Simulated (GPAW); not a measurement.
Consider NiSe (Sederholmite, P6_3/mmc).

```xyz
4
Lattice="3.6613 0.0000 0.0000 -1.8307 3.1708 0.0000 0.0000 0.0000 5.3562" Properties=species:S:1:pos:R:3 pbc="T T T"
Se    1.8307    1.0569    4.0171
Se    0.0000    2.1139    1.3391
Ni    0.0000    0.0000    2.6781
Ni    0.0000    0.0000    0.0000
```

Absorber: atom 3, with 6 Se at 2.50 Å (octahedral, site symmetry -3m). Method: GPAW, LDA, excited-electron core hole (neutral cell), 12-atom cell with 6.3 Å between holes, 4×4×4 k points, dipole transitions, Gaussian full width 1.44 eV up to 4 eV, rising linearly to 3.5 eV at 25 eV.

Where do the maxima of the Ni K edge fall?

Main maxima up to 30 eV above the zero (height): 0.5 eV (0.20), 7.1 eV (1.86) and 15.3 eV (1.26). A K edge sees empty p states, which here mix into the lowest empty bands, so that weight starts at the zero. The total-energy difference is 8311.70 eV. The tabulated edge of the element is 8333 eV. The functional leaves an error in such absolute values: in the free atom LDA prices this hole 17.6 eV below PBE (computed apart), and PBE is itself good to a few eV.

The Ni K spectrum (energy from the lowest empty level; intensity scaled to a mean of 1 over the first 20 eV; polarised curves are means over the symmetry-equivalent atoms):

```csv
E (eV),isotropic,ε ⊥ c,ε ∥ c
-2.00,0.00,0.00,0.00
-1.25,0.01,0.01,0.01
-0.50,0.07,0.07,0.07
0.25,0.19,0.19,0.18
1.00,0.16,0.17,0.15
1.75,0.06,0.06,0.05
2.50,0.07,0.07,0.07
3.25,0.24,0.24,0.25
4.00,0.54,0.47,0.67
4.75,0.78,0.72,0.91
5.50,1.11,1.16,1.01
6.25,1.59,1.70,1.37
7.00,1.86,1.90,1.77
7.75,1.73,1.72,1.74
8.50,1.43,1.43,1.42
9.25,1.16,1.16,1.16
10.00,1.04,1.01,1.09
10.75,1.05,1.02,1.12
11.50,1.13,1.14,1.11
12.25,1.19,1.23,1.10
13.00,1.18,1.23,1.10
13.75,1.19,1.22,1.12
14.50,1.23,1.27,1.15
15.25,1.26,1.29,1.19
16.00,1.23,1.23,1.24
16.75,1.16,1.10,1.27
17.50,1.08,0.99,1.27
18.25,1.05,0.97,1.21
19.00,1.06,1.01,1.15
19.75,1.07,1.05,1.11
20.50,1.06,1.06,1.07
21.25,1.04,1.04,1.02
22.00,1.00,1.02,0.96
22.75,0.98,1.01,0.92
23.50,0.97,0.99,0.91
24.25,0.96,0.98,0.92
25.00,0.96,0.97,0.93
25.75,0.96,0.96,0.95
26.50,0.93,0.93,0.93
27.25,0.89,0.89,0.90
28.00,0.84,0.83,0.86
28.75,0.81,0.79,0.83
29.50,0.79,0.78,0.82
30.25,0.79,0.78,0.82
31.00,0.81,0.79,0.84
31.75,0.83,0.80,0.87
```

The hole lies in one spin channel, while the script sums the empty states of both and takes the lower zero; where the two channels are split, this blurs and shifts the curve. The unit cell's mesh shows no gap over 0.35 eV. That is right for a metallic compound; for a small-gap or correlated insulator it would be the fault of the functional or of the assumed magnetic order, and the hole would be screened too well. Quadrupole 1s→3d transitions, which feed the pre-edge, are not in the dipole spectrum. The starting moments shrank to 0.00 μB or less, so this is hardly a magnetic state. The holes are only 6.3 Å apart, so the shape is probably not converged with cell size; no larger cell was run here. The mesh is coarse (0.30 Å⁻¹ between points), so small maxima may be mesh ripples. Lifetime broadening is put in by hand, and intensities beyond about 20 eV depend on it and on the partial waves. The structure is a published determination, not relaxed.

What the underlying runs cost (GPAW, LDA, spin-polarised, NiSe, cutoff 430 eV), all on 4 MPI ranks of AMD EPYC 9R14 (Zen 4), shared host:

| run | atoms | k-mesh | spectrum's k-mesh | empty bands | core hole | wall time |
| --- | --- | --- | --- | --- | --- | --- |
| SCF | 4 | 8×8×5 | – | – | – | 14 s |
| core-level spectrum | 12 | 3×3×3 | 4×4×4 | 144 | XCH | 3.1 min |

[Banner, clock and machine lines of the logs are left out without a mark of their own.]

[Logs are printed without paths, hosts, clocks, repeated set-up lines and the standing remarks that a program may print on its own settings, such as how far it seeks lower states.]

[Hosts, paths, dates, database ids (printed as entryN), source tags and the programs' standing remarks are cut or masked in the printed files.]

[Lists of maxima count a maximum above −3 eV only where it reaches 4 % of the highest in the window and stands out from its surroundings by 2 % of it (1.5 % where it reaches 55 %); shoulders and weaker maxima are passed over, and of the rest the first, up to two pre-edge ones and the few strongest are named.]
